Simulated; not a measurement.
# Cu_Zr in ZrO2 (P2_1/c), charge 0, part 2 of 2

Aim: the structure, spin and electronic states of Cu_Zr in ZrO2 (P2_1/c) with charge 0. The model is a cell of 96 host atoms with 1 Zr taken out and 1 Cu put in.

Plane-wave PAW DFT, r2SCAN and PBEsol; relaxation and single points of a defect supercell.

So far. Step 3 (Single point on the relaxed structure): Under r2SCAN at the first k-point of a 2×2×2 shifted mesh, the highest filled state is spin down, spread over 21 of 96 atoms, and the lowest empty one, 0.44 eV above it, is spin up, spread over 6 of 96 atoms.

**3. Single point on the relaxed structure (continued)**

ELF in the ab plane at fractional z = 0.605, through the centre, with atoms of Zr and O and Cu within 0.45 Å of it. It is the smooth field of the valence electrons, not physical close to the nuclei.

Values, 13 rows by 16 columns, each cell a mean:
```
0.64 0.44 0.59 0.31 0.05 0.09 0.63 0.76 0.66 0.42 0.57 0.31 0.05 0.10 0.63 0.76
0.74 0.21 0.04 0.09 0.11 0.14 0.45 0.73 0.73 0.22 0.04 0.11 0.13 0.14 0.47 0.74
0.18 0.05 0.02 0.05 0.26 0.72 0.66 0.26 0.18 0.05 0.02 0.06 0.31 0.72 0.60 0.23
0.59 0.44 0.08 0.05 0.21 0.62 0.62 0.29 0.62 0.49 0.08 0.05 0.27 0.63 0.54 0.29
0.71 0.43 0.15 0.14 0.35 0.27 0.08 0.44 0.72 0.51 0.10 0.26 0.53 0.33 0.08 0.49
0.19 0.56 0.64 0.46 0.21 0.21 0.04 0.10 0.19 0.16 0.16 0.19 0.45 0.32 0.05 0.12
0.39 0.61 0.59 0.56 0.04 0.06 0.43 0.64 0.38 0.20 0.27 0.12 0.06 0.05 0.36 0.61
0.76 0.27 0.21 0.11 0.10 0.09 0.59 0.76 0.73 0.20 0.10 0.08 0.06 0.08 0.60 0.74
0.48 0.11 0.03 0.08 0.17 0.47 0.43 0.49 0.45 0.08 0.04 0.07 0.21 0.54 0.46 0.51
0.28 0.19 0.03 0.03 0.35 0.76 0.73 0.20 0.30 0.21 0.04 0.03 0.41 0.74 0.71 0.18
0.77 0.58 0.10 0.11 0.23 0.33 0.23 0.46 0.77 0.59 0.10 0.10 0.23 0.31 0.20 0.48
0.47 0.37 0.44 0.22 0.35 0.33 0.06 0.30 0.46 0.38 0.46 0.23 0.35 0.33 0.06 0.31
0.18 0.67 0.49 0.62 0.08 0.08 0.13 0.28 0.18 0.66 0.48 0.64 0.09 0.08 0.12 0.27
```
Columns run along a (10.3 Å), rows up along b (10.5 Å). Atoms in or near the plane, at fractional coordinates: Zr at (0.36, 0.27), Zr at (0.14, 0.02), O at (0.47, 0.42), Zr at (0.37, 0.77), Zr at (0.14, 0.52), O at (0.47, 0.92), Zr at (0.86, 0.28), Zr at (0.64, 0.02), O at (0.97, 0.41), Cu at (0.62, 0.51), O at (0.97, 0.91).

**4. Levels and charges at this geometry, PBEsol**

PBEsol on the same structure is run to see how far the result rests on the functional, though not on the errors that semilocal functionals share; the sampling changes too, to one point at (¼, ¼, ¼), so differences hold both changes. This run also reports how far each state near the gap is spread, and the spin density at the nuclei.

The sampling is now one point at (¼, ¼, ¼).

Input file q0_M1.pbesol/input.yaml:

```yaml
crystal:
  checkpoint: "../q0_M1.relax.run"
  host: checkpoint
basis:
  ecutwfc: 420
  xc_grid: 2
hamiltonian:
  xc: pbesol
  pseudopotentials: { kind: paw, paw: { folder: soft_1 }, xc_functional: pbe }
kpoints:
  mp_grid: { grid: [1, 1, 1], shift: [0.25, 0.25, 0.25] }
magnetization:
  spin_polarized: true
  initial_magnetization: 1
  spin_locking: { lock_magnetization: hard }
scf:
  occupations: { method: fermi_dirac, width: 0.01 }
  max_iter: 60
output:
  forces: true
  eigenvalues: true
  charged_corrections:
    epsilon: [[5.41, 0.0, 0.17], [0.0, 5.46, 0.0], [0.17, 0.0, 5.06]]
    static_epsilon: [[24.57, 0.0, 1.56], [0.0, 22.75, 0.0], [1.56, 0.0, 17.9]]
    defect_position: [0.638072, 0.521056, 0.60488]
  eigenstates: { localisation: true }
  populations: true
  efg: {}
checkpoint:
  write: "../q0_M1.pbesol.run"
  compress: false
  write_wavefunctions: false
  write_every: 100000
```

On the command line:

```
> dft run input.yaml --threads 5 --pin off --max-ram 37683MiB --backend cuda --events-out ev --progress --plain --runs-dir out
```

Run time: 16 s. Hardware: 1 × NVIDIA H100 80GB HBM3 with 5 threads of AMD EPYC 7R13 (Zen 3), shared host; peak memory 1.7 GiB.

Under PBEsol at one point at (¼, ¼, ¼) the largest force component on this structure is 0.20 eV/Å, so it isn't at rest in these settings.

Under PBEsol at one point at (¼, ¼, ¼), the highest filled state is spin down, spread over 14 of 96 atoms, and the lowest empty one, 0.39 eV above it, is spin up, spread over 6 of 96 atoms.

The largest moments in the atoms' spheres: Cu88 0.37, O90 0.24, O58 0.13, O77 0.04, O24 0.03, O91 0.02 μB.

Isotropic hyperfine couplings from the contact spin densities (Fermi contact term with core polarisation, no dipolar part), the largest:

```
atom  isotope  distance from the centre (Å)  contact spin density (e/Å³)  A (MHz)
Cu88     63Cu                          0.30                       -0.752   -132.2
 O90      17O                          1.97                        0.573    -51.5
 O58      17O                          2.32                        0.400    -35.9
 O24      17O                          2.04                        0.107     -9.6
 O91      17O                          1.96                       0.0841     -7.6
```

From the caveats of place-levels on the r2SCAN run of this state at a 2×2×2 shifted mesh, each cut to its opening words:

- charge 0 (1 μB): the far atoms show a dipole or second moment of the defect's charge, for which the correction takes or leaves out 0.06 eV: further moments aren't read, and the [...]
- charge 0 (1 μB): its displacements don't fall off away from the defect: farther atoms stand 0.026 Å off the host's places
- charge 0 (1 μB): flagged: stability check not made

**5. Results**

```yaml
charge: 0
total_moment: 1.00 μB, locked in the input
energy_gained_in_the_first_finished_relaxation_of_this_state_as_set_up: 2.52 eV, from the randomly displaced start
largest_displacement_from_the_ideal_sites_r2scan: 0.33 Å
neighbours_of_cu88_r2scan: O 1.86, O 1.88, O 2.01, O 2.07, O 2.11, O 2.16 Å
move_of_cu88_off_its_site: 0.30 Å
highest_filled_state_at_the_first_k_point_r2scan_2x2x2_shifted_mesh: spin down, spread over 21 of 96 atoms
lowest_empty_state_at_the_first_k_point_r2scan_2x2x2_shifted_mesh: 0.44 eV above it, spin up, spread over 6 of 96 atoms
largest_moment_in_an_atom_s_sphere_r2scan_2x2x2_shifted_mesh: 0.46 μB on Cu88
largest_contact_hyperfine_coupling_r2scan_2x2x2_shifted_mesh: -143 MHz (63Cu, Cu88)
highest_filled_state_at_the_first_k_point_pbesol_one_point_at: spin down, spread over 14 of 96 atoms
lowest_empty_state_at_the_first_k_point_pbesol_one_point_at: 0.39 eV above it, spin up, spread over 6 of 96 atoms
largest_moment_in_an_atom_s_sphere_pbesol_one_point_at: 0.37 μB on Cu88
```

What this shows: At charge 0 the cell relaxes by 2.52 eV from its start (a figure that depends in part on that start) in its first finished relaxation; after the last one (r2SCAN) atoms stand up to 0.33 Å from the ideal sites; at the first k-point (r2SCAN, 2×2×2 shifted mesh) the highest filled state is spread over 21 of 96 atoms and the lowest empty one lies 0.44 eV above it. place-levels (r2SCAN) holds charge 0 at 1 μB (lowest) and 3 μB (0.06 eV over the lowest), and puts (+1/0) at 0.00 eV and (0/−1) at 0.17 eV above the valence top, with a gap of 4.16 eV. The energy fell by 2.518 eV from the randomly displaced start; against the sites as typed, O93 ends farthest off, by 0.33 Å, once the mean shift is taken out. What this leaves open (r2SCAN results): r2SCAN makes the gap too small and tends to spread out bound carriers.

[Logs are printed without paths, hosts, clocks, repeated set-up lines and the standing remarks that a program may print on its own settings, such as how far it seeks lower states.]

[Hosts, paths, dates, database ids (printed as entryN), source tags and the programs' standing remarks are cut or masked in the printed files.]

[A defect's name tells the site on which it was built; relaxed atoms can leave that site.]

[For some hosts the program warned that the k-mesh of the response run may be too coarse for force constants and the static dielectric constant; such warnings are not shown here.]
